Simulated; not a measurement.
## The self-interstitial Si_i (6-fold void) in SiO2 (P3_221) at charge 0

How does the lattice of SiO2 (P3_221) respond to Si_i (6-fold void) at charge 0, and which states lie at the filling edge? The model is a cell of 72 host atoms with 1 Si put in.

Method: plane-wave PAW DFT, PBEsol; relaxation and single points of a defect supercell.

## Step 1: The starting structure

The cell holds 73 atoms: 25 Si and 48 O. Cell: a = 9.896 Å, b = 9.896 Å, c = 10.882 Å, α = 90.0°, β = 90.0°, γ = 120.0°. It derives from SiO2 (space group P3_221). Nearest the centre at fractional (0.463, 0.173, 0.405): Si73 at 0.00 Å, O9 at 2.18 Å, Si3 at 2.18 Å, O17 at 2.19 Å, O40 at 2.19 Å, O23 at 2.19 Å, O7 at 2.37 Å, O43 at 2.63 Å.

As a file:

```xyz
73
Lattice="9.8960 0.0000 0.0000 -4.9480 8.5702 0.0000 0.0000 0.0000 10.8825" Properties=species:S:1:pos:R:3 pbc="T T T"
Si   -1.1637    2.0156    1.8137
Si    1.3103    2.2695    0.0000
Si    2.3274    0.0000    3.6275
O    -1.0931    3.1412    2.9807
O     0.7930    3.6611    4.7945
O     0.3002    1.7678    1.1670
O     1.3809    1.1438    4.2742
O     2.7742    2.5173    0.6467
O     3.2670    0.6239    2.4605
Si   -1.1637    2.0156    7.2550
Si    1.3103    2.2695    5.4412
Si    2.3274    0.0000    9.0687
O    -1.0931    3.1412    8.4220
O     0.7930    3.6611   10.2357
O     0.3002    1.7678    6.6082
O     1.3809    1.1438    9.7155
O     2.7742    2.5173    6.0880
O     3.2670    0.6239    7.9017
Si   -3.6377    6.3007    1.8137
Si   -1.1637    6.5546    0.0000
Si   -0.1466    4.2851    3.6275
O    -3.5671    7.4263    2.9807
O    -1.6810    7.9462    4.7945
O    -2.1738    6.0529    1.1670
O    -1.0931    5.4289    4.2742
O     0.3002    6.8024    0.6467
O     0.7930    4.9090    2.4605
Si   -3.6377    6.3007    7.2550
Si   -1.1637    6.5546    5.4412
Si   -0.1466    4.2851    9.0687
O    -3.5671    7.4263    8.4220
O    -1.6810    7.9462   10.2357
O    -2.1738    6.0529    6.6082
O    -1.0931    5.4289    9.7155
O     0.3002    6.8024    6.0880
O     0.7930    4.9090    7.9017
Si    3.7843    2.0156    1.8137
Si    6.2583    2.2695    0.0000
Si    7.2754    0.0000    3.6275
O     3.8549    3.1412    2.9807
O     5.7410    3.6611    4.7945
O     5.2481    1.7678    1.1670
O     6.3288    1.1438    4.2742
O     7.7221    2.5173    0.6467
O     8.2149    0.6239    2.4605
Si    3.7843    2.0156    7.2550
Si    6.2583    2.2695    5.4412
Si    7.2754    0.0000    9.0687
O     3.8549    3.1412    8.4220
O     5.7410    3.6611   10.2357
O     5.2481    1.7678    6.6082
O     6.3288    1.1438    9.7155
O     7.7221    2.5173    6.0880
O     8.2149    0.6239    7.9017
Si    1.3103    6.3007    1.8137
Si    3.7843    6.5546    0.0000
Si    4.8014    4.2851    3.6275
O     1.3809    7.4263    2.9807
O     3.2670    7.9462    4.7945
O     2.7742    6.0529    1.1670
O     3.8549    5.4289    4.2742
O     5.2481    6.8024    0.6467
O     5.7410    4.9090    2.4605
Si    1.3103    6.3007    7.2550
Si    3.7843    6.5546    5.4412
Si    4.8014    4.2851    9.0687
O     1.3809    7.4263    8.4220
O     3.2670    7.9462   10.2357
O     2.7742    6.0529    6.6082
O     3.8549    5.4289    9.7155
O     5.2481    6.8024    6.0880
O     5.7410    4.9090    7.9017
Si    3.7235    1.4854    4.4089
```

Known beforehand: the electronic dielectric constant, (2.49, 2.49, 2.52), and the static one, (4.62, 4.62, 4.85), from a response run on this crystal (DFPT, PBEsol) at that run's own cell.

The cell's shortest repeat is 9.9 Å.

## Step 2: Relaxation, PBEsol

Each atom starts 0.05 Å or so off its site in a random direction. Forces are taken at one point at (¼, ¼, ¼).

Contents of q0.relax/input.yaml:

```yaml
crystal:
  lattice:
    - [4.94798667, 0.0, 0.0]
    - [-2.47399333, 4.28508215, 0.0]
    - [0.0, 0.0, 5.44123921]
  atoms:
    - { symbol: Si, position: [0.0, 0.47037431, 0.33333333] }
    - { symbol: Si, position: [0.52962569, 0.52962569, 0.0] }
    - { symbol: Si, position: [0.47037431, 0.0, 0.66666667] }
    - { symbol: O, position: [0.1456078, 0.73306497, 0.54780649] }
    - { symbol: O, position: [0.58745717, 0.8543922, 0.88113982] }
    - { symbol: O, position: [0.26693503, 0.41254283, 0.21447315] }
    - { symbol: O, position: [0.41254283, 0.26693503, 0.78552685] }
    - { symbol: O, position: [0.8543922, 0.58745717, 0.11886018] }
    - { symbol: O, position: [0.73306497, 0.1456078, 0.45219351] }
  supercell: [2, 2, 2]
  defects:
    - { interstitial: { symbol: Si, position: [0.462931, 0.173328, 0.405135] } }
basis:
  ecutwfc: 420
  xc_grid: 2
hamiltonian:
  xc: pbesol
kpoints:
  mp_grid: { grid: [1, 1, 1], shift: [0.25, 0.25, 0.25] }
scf:
  occupations: { method: fixed }
  max_iter: 80
output:
  forces: true
  charged_corrections: { epsilon: [2.49, 2.49, 2.52], static_epsilon: [4.62, 4.62, 4.85] }
relax:
  f_tol: 0.02
  max_steps: 80
  random_displacement: { amplitude: 0.05, seed: 8655 }
checkpoint:
  write: "../q0.relax.run"
  compress: false
  write_wavefunctions: true
  write_every: 100000
```

On the command line:

```bash
dft run input.yaml --threads 8 --pin off --max-ram 22609MiB --backend cpu --events-out ev --progress --plain --runs-dir out
```

Numbers of over 12 decimals in the logs are rounded to 6 here.

What it wrote:

```text
[... repeated set-up lines and file paths are left out, and long positions are rounded to six places ...]
Engine: dft, aarch64-unknown-linux-gnu
Pseudopotentials: kind: paw
Pseudopotential: Si, paw, valence charge 4, recommended cutoff 420 eV (normal), Si.paw
Pseudopotential: O, paw, valence charge 6, recommended cutoff 420 eV (normal), O.paw
Functional definition: PBEsol
  exchange = pbesol_x
  correlation = pbesol_c
Crystal: 73 atoms, lattice volume = 922.944 Å³
Basis set: ecut = 420 eV, 18049 PW (Γ), exchange–correlation on 144×144×150 points (8 copies of the dense FFT grid, shifted against one another)
Bands: 267, of which v1, the nominal top of the filled ones, is band 194 counted from 1 (193 counted from 0)
Symmetry: 1 space group operations
k-points: 1
Non-local potential: Si, projectors of the file, l = 0: 2, l = 1: 2, l = 2: 2
Non-local potential: O, projectors of the file, l = 0: 2, l = 1: 2, l = 2: 1
PAW form: soft (Blöchl's): semilocal exchange-correlation on the pseudo side does not see the compensation charge
PAW frozen core: Si, regenerated for the run's functional, and the local potential with it (the file was generated under x = pbe(κ = 0.804, μ = 0.219515), c = pbe(β = 0.066725))
PAW frozen core: O, regenerated for the run's functional, and the local potential with it (the file was generated under x = pbe(κ = 0.804, μ = 0.219515), c = pbe(β = 0.066725))
PAW one-centre angular grid: Si, 110 points (default); XC on 64 Gauss nodes
PAW one-centre angular grid: O, 110 points (default); XC on 64 Gauss nodes
Initial density: superposition of atomic densities (neutral atoms: chi_scale 0, normalization atom), corrected by the library's trained network
Initial wavefunctions: pseudopotential atomic-orbital guess
Functional: x = pbesol(κ = 0.804, μ = 0.123457), c = pbesol(β = 0.046)
SCF iter   1: F=—  HF=-42529.337917 eV  |F-HF|=—  |Δ(HF+E_count)|=         —  Δρ=1.59e-2  dr2=3.34e0  ethr=1.77e-3  ⟨swp⟩=5.0  Hψ=969  notcnv=0  defer=71
preconditioner: auto → Resta (q_TF=auto, 2.361 Å⁻¹)  ε∞=3.1  [insulator: Δε(μ)=1.091 eV  Ē_g=16.428 eV  n_scr=212 (ndim 8)  ℏωp=24.1 eV  f_vac=0.108  ε∞_Penn≈3.1]
SCF iter   2: F=—  HF=-42528.407905 eV  |F-HF|=—  |Δ(HF+E_count)|=   9.30e-1  Δρ=4.76e-3  dr2=3.67e-1  ethr=8.61e-4  ⟨swp⟩=3.0  Hψ=419  notcnv=0  defer=71
SCF iter   3: F=—  HF=-42528.307590 eV  |F-HF|=—  |Δ(HF+E_count)|=   1.00e-1  Δρ=1.97e-3  dr2=6.46e-2  ethr=9.45e-5  ⟨swp⟩=3.0  Hψ=425  notcnv=0  defer=71
SCF iter   4: F=—  HF=-42528.290737 eV  |F-HF|=—  |Δ(HF+E_count)|=   1.69e-2  Δρ=8.71e-4  dr2=8.44e-3  ethr=1.66e-5  ⟨swp⟩=3.0  Hψ=307  notcnv=0  defer=71
SCF iter   5: F=—  HF=-42528.289799 eV  |F-HF|=—  |Δ(HF+E_count)|=   9.37e-4  Δρ=7.24e-4  dr2=4.43e-3  ethr=2.17e-6  ⟨swp⟩=2.0  Hψ=470  notcnv=0  defer=71
SCF iter   6: F=—  HF=-42528.288931 eV  |F-HF|=—  |Δ(HF+E_count)|=   8.69e-4  Δρ=1.17e-4  dr2=1.52e-4  ethr=1.14e-6  ⟨swp⟩=2.0  Hψ=395  notcnv=0  defer=71
SCF iter   7: F=—  HF=-42528.289046 eV  |F-HF|=—  |Δ(HF+E_count)|=   1.15e-4  Δρ=6.60e-5  dr2=5.07e-5  ethr=3.91e-8  ⟨swp⟩=3.0  Hψ=391  notcnv=0  defer=71
SCF iter   8: F=-42528.289044 eV  HF=-42528.289046 eV  |F-HF|=1.76e-6  |Δ(HF+E_count)|=   1.52e-7  Δρ=2.63e-5  dr2=7.29e-6  ethr=2.58e-9  ⟨swp⟩=3.0  Hψ=952  notcnv=0
SCF 1 converged in 8 iterations: F = -42528.289044 eV  dr2 = 7.29e-6
  greatest PAW one-centre occupation: 0.871 electrons in one spin orbital (limit 2), on the O atom at site 6 (counted from 0), in its partial waves of l = 0
relax step   1: F+E_penalty+E_count = -42528.28904394 eV  Δ(F+E_penalty+E_count) = +0.000e0 eV  max|allowed force component| = 5.887e0 eV/Å  Δτ_max = 0.0000 Å  (8 SCF iters, dr2 threshold 1.00e-5 eV, accepted)
[... the SCF cycles and remarks between the steps are left out from here to the last step ...]
relax step   2: F+E_penalty+E_count = -42531.48228776 eV  Δ(F+E_penalty+E_count) = -3.193e0 eV  max|allowed force component| = 3.174e0 eV/Å  Δτ_max = 0.1422 Å  (6 SCF iters, dr2 threshold 1.00e-4 eV, accepted)
relax step   3: F+E_penalty+E_count = -42533.79307146 eV  Δ(F+E_penalty+E_count) = -2.311e0 eV  max|allowed force component| = 1.060e0 eV/Å  Δτ_max = 0.1963 Å  (6 SCF iters, dr2 threshold 1.00e-4 eV, accepted)
relax step   4: F+E_penalty+E_count = -42534.31732541 eV  Δ(F+E_penalty+E_count) = -5.243e-1 eV  max|allowed force component| = 1.226e0 eV/Å  Δτ_max = 0.2000 Å  (6 SCF iters, dr2 threshold 1.00e-4 eV, accepted)
relax step   5: F+E_penalty+E_count = -42534.50154673 eV  Δ(F+E_penalty+E_count) = -1.842e-1 eV  max|allowed force component| = 4.727e-1 eV/Å  Δτ_max = 0.0802 Å  (5 SCF iters, dr2 threshold 1.00e-4 eV, accepted)
relax step   6: F+E_penalty+E_count = -42534.62140415 eV  Δ(F+E_penalty+E_count) = -1.199e-1 eV  max|allowed force component| = 3.600e-1 eV/Å  Δτ_max = 0.2000 Å  (7 SCF iters, dr2 threshold 3.32e-5 eV, accepted)
relax step   7: F+E_penalty+E_count = -42534.55156623 eV  Δ(F+E_penalty+E_count) = +6.984e-2 eV  max|allowed force component| = 3.600e-1 eV/Å  Δτ_max = 0.2000 Å  (7 SCF iters, dr2 threshold 1.93e-5 eV, rejected (line search))
relax step   8: F+E_penalty+E_count = -42534.62990315 eV  Δ(F+E_penalty+E_count) = -8.499e-3 eV  max|allowed force component| = 4.297e-1 eV/Å  Δτ_max = 0.1000 Å  (10 SCF iters, accepted)
relax step   9: F+E_penalty+E_count = -42534.56472176 eV  Δ(F+E_penalty+E_count) = +6.518e-2 eV  max|allowed force component| = 8.542e-1 eV/Å  Δτ_max = 0.1000 Å  (6 SCF iters, dr2 threshold 1.00e-4 eV, rejected (line search))
relax step  10: F+E_penalty+E_count = -42534.66642945 eV  Δ(F+E_penalty+E_count) = -3.653e-2 eV  max|allowed force component| = 8.098e-2 eV/Å  Δτ_max = 0.0500 Å  (9 SCF iters, accepted)
relax step  11: F+E_penalty+E_count = -42534.66891812 eV  Δ(F+E_penalty+E_count) = -2.489e-3 eV  max|allowed force component| = 6.716e-2 eV/Å  Δτ_max = 0.0231 Å  (7 SCF iters, dr2 threshold 4.10e-7 eV, accepted)
SCF iter   1: F=—  HF=-42534.673529 eV  |F-HF|=—  |Δ(HF+E_count)|=         —  Δρ=1.03e-3  dr2=6.02e-3  ethr=1.54e-5  ⟨swp⟩=5.0  Hψ=531  notcnv=0  defer=71
SCF iter   2: F=—  HF=-42534.672107 eV  |F-HF|=—  |Δ(HF+E_count)|=   1.42e-3  Δρ=5.53e-4  dr2=1.79e-3  ethr=1.55e-6  ⟨swp⟩=1.0  Hψ=275  notcnv=0  defer=71
SCF iter   3: F=—  HF=-42534.671647 eV  |F-HF|=—  |Δ(HF+E_count)|=   4.60e-4  Δρ=1.86e-4  dr2=2.23e-4  ethr=4.62e-7  ⟨swp⟩=2.0  Hψ=351  notcnv=0  defer=69
SCF iter   4: F=—  HF=-42534.671600 eV  |F-HF|=—  |Δ(HF+E_count)|=   4.66e-5  Δρ=4.87e-5  dr2=1.09e-5  ethr=5.74e-8  ⟨swp⟩=2.0  Hψ=380  notcnv=0  defer=67
SCF iter   5: F=—  HF=-42534.670473 eV  |F-HF|=—  |Δ(HF+E_count)|=   1.13e-3  Δρ=2.15e-5  dr2=2.80e-6  ethr=2.82e-9  ⟨swp⟩=3.0  Hψ=382  notcnv=0  defer=66
SCF iter   6: F=—  HF=-42534.670472 eV  |F-HF|=—  |Δ(HF+E_count)|=   8.08e-7  Δρ=7.29e-6  dr2=3.20e-7  ethr=7.23e-10  ⟨swp⟩=2.0  Hψ=395  notcnv=0  defer=66
SCF iter   7: F=-42534.670472 eV  HF=-42534.670472 eV  |F-HF|=1.52e-8  |Δ(HF+E_count)|=   2.98e-8  Δρ=2.50e-6  dr2=4.72e-8  ethr=2.58e-11  ⟨swp⟩=4.0  Hψ=804  notcnv=0
SCF 12 converged in 7 iterations: F = -42534.670472 eV  dr2 = 4.72e-8
relax step  12: F+E_penalty+E_count = -42534.67047223 eV  Δ(F+E_penalty+E_count) = -1.554e-3 eV  max|allowed force component| = 1.792e-2 eV/Å  Δτ_max = 0.0228 Å  (7 SCF iters, accepted)
NSCF: frozen V_eff on 1 k-points
the band table was solved once a step of the walk had ended and its energy, with any forces and stress, was formed, with the checks that follow a solve (1407 applications of the Hamiltonian). They found nothing against the state; [...]
SCF converged after 7 iterations
Free energy (F): -42534.670472 eV
Harris-Foulkes:  -42534.670472 eV  (|F-HF|=1.52e-8)
Internal energy: -42534.670472 eV  (E = F + TS)
E sigma→0 (E₀):  -42534.670472 eV
Fermi energy:    5.439542 eV
--- Per-component energies (eV) ---
  E_band       = -1620.760991
  E_kinetic    = 9660.145127
  E_local      = -23466.496459  (includes V_loc(G=0)·N_el)
  E_nonlocal   = 2928.596916
  E_hartree    = 8394.448456
  E_xc         = -4893.604491
  E_vxc        = -5697.390275  (∫ρ·V_xc dr)
  E_paw        = -19836.446133  (= ΣΔE_a)
  E_vpaw       = -1834.638219  (= ΣTr[D̂ρ^β])
  E_aug_tail   = 0.123702  (compensation charges beyond the density's cutoff)
  E_ewald      = -15323.920426
  E_core_change = 2.482836  (= ΣΔE_core)
  E_smearing   = -0.000000  (= −TS)
  E_closure    = -0.000000  (closes the sum)
  Σ components = -42534.670472   (vs F -42534.670472, Δ=0.00e0)
--- Forces (eV/Å), atoms counted from 1 ---
  atom   1  Si     0.00174591    -0.00348093     0.00277992
  atom   2  Si    -0.00087418     0.00199408     0.00471491
  atom   3  Si    -0.00352682    -0.01702233    -0.01013163
  [... 3 atoms left out ...]
  atom   7  O      0.00249977     0.00162853     0.00201950
  [... 1 atom left out ...]
  atom   9  O     -0.00948691    -0.00868326    -0.00069160
  [... 7 atoms left out ...]
  atom  17  O     -0.00375002     0.00399891    -0.00452408
  [... 5 atoms left out ...]
  atom  23  O      0.00086942    -0.01286948     0.00336160
  [... 13 atoms left out ...]
  atom  37  Si    -0.00721626    -0.01067106     0.00572083
  [... 2 atoms left out ...]
  atom  40  O     -0.00585909     0.00491940    -0.00318595
  [... 2 atoms left out ...]
  atom  43  O      0.00948092    -0.01309834    -0.00627476
  [... 7 atoms left out ...]
  atom  51  O      0.00841015     0.00264768     0.00513118
  [... 21 atoms left out ...]
  atom  73  Si    -0.00610485     0.00757694     0.00678668
  max |Σ_I F_I| component: 5.09e-5 eV/Å
--- Band table (eV) ---
  k-point 0: bands = ["-16.9179", "-16.7683", "-16.5083", "-16.3864", [... 259 left out ...] "14.0897", "14.1678", "14.2053", "14.2557"]
--- Relaxed structure (12 steps of the walk, 10 accepted, 0 SCFs on fresh bases) ---
  F+E_penalty+E_count = -42534.67047223 eV   max|allowed force component| = 1.792e-2 eV/Å
  atoms:
    - { symbol: Si, position: [-0.004346, 0.227496, 0.162587] }
    - { symbol: Si, position: [0.266834, 0.273506, -0.003988] }
    - { symbol: Si, position: [0.248354, 0.012724, 0.336762] }
    [... 3 atoms left out ...]
    - { symbol: O, position: [0.167672, 0.107542, 0.406257] }
    [... 1 atom left out ...]
    - { symbol: O, position: [0.335955, 0.072721, 0.196077] }
    [... 7 atoms left out ...]
    - { symbol: O, position: [0.424301, 0.273333, 0.550554] }
    [... 5 atoms left out ...]
    - { symbol: O, position: [0.275612, 0.902451, 0.438292] }
    [... 13 atoms left out ...]
    - { symbol: Si, position: [0.488763, 0.232391, 0.154287] }
    [... 2 atoms left out ...]
    - { symbol: O, position: [0.575143, 0.348788, 0.282109] }
    [... 2 atoms left out ...]
    - { symbol: O, position: [0.723721, 0.126714, 0.393971] }
    [... 7 atoms left out ...]
    - { symbol: O, position: [0.663526, 0.236263, 0.636615] }
    [... 21 atoms left out ...]
    - { symbol: Si, position: [0.499879, 0.200131, 0.416275] }
```

Run time: 87 s. Hardware: 8 threads of Arm Neoverse V2, shared host; peak memory 1.6 GiB.

Relaxation path:

```csv
step,energy less that of the first step (eV),largest force component (eV/Å)
1,0.0000,5.8870
2,-3.1932,3.1742
3,-5.5040,1.0601
4,-6.0283,1.2263
5,-6.2125,0.4727
6,-6.3324,0.3600
7,-6.2625,0.3600
8,-6.3409,0.4297
9,-6.2757,0.8542
10,-6.3774,0.0810
11,-6.3799,0.0672
12,-6.3814,0.0179
```

Relaxation steps 7, 9 were tried and not accepted.

The atoms that moved most (Å, from the sites as typed, ahead of the random displacement, the mean shift of all atoms taken out):

```csv
atom,dx,dy,dz,length
O9,-0.305,0.002,-0.323,0.444
O51,0.146,0.260,0.323,0.440
O7,-0.257,-0.219,0.150,0.369
O41,0.314,0.112,-0.153,0.367
Si73,0.230,0.233,0.125,0.350
O8,-0.048,0.238,-0.017,0.243
O49,-0.189,0.150,0.019,0.242
O23,-0.060,-0.209,-0.021,0.218
```

The largest force component ends at 0.0179 eV/Å, within the tolerance of 0.02 eV/Å. The energy fell by 6.38 eV, counted from the randomly displaced start.

Neighbours of Si73 at the end:

```csv
atom,distance (Å)
O40,1.938
O17,1.939
Si47,2.399
Si3,2.402
O43,2.665
O23,2.669
O9,2.814
O51,2.814
```

Among the atoms that came to bonding distance: Si47–Si73 2.40 Å (from 2.85).

[end of part 1 of 2]

[Logs are printed without paths, hosts, clocks, repeated set-up lines and the standing remarks that a program may print on its own settings, such as how far it seeks lower states.]

[Hosts, paths, dates, database ids (printed as entryN), source tags and the programs' standing remarks are cut or masked in the printed files.]

[A defect's name tells the site on which it was built; relaxed atoms can leave that site.]

[For some hosts the program warned that the k-mesh of the response run may be too coarse for force constants and the static dielectric constant; such warnings are not shown here.]
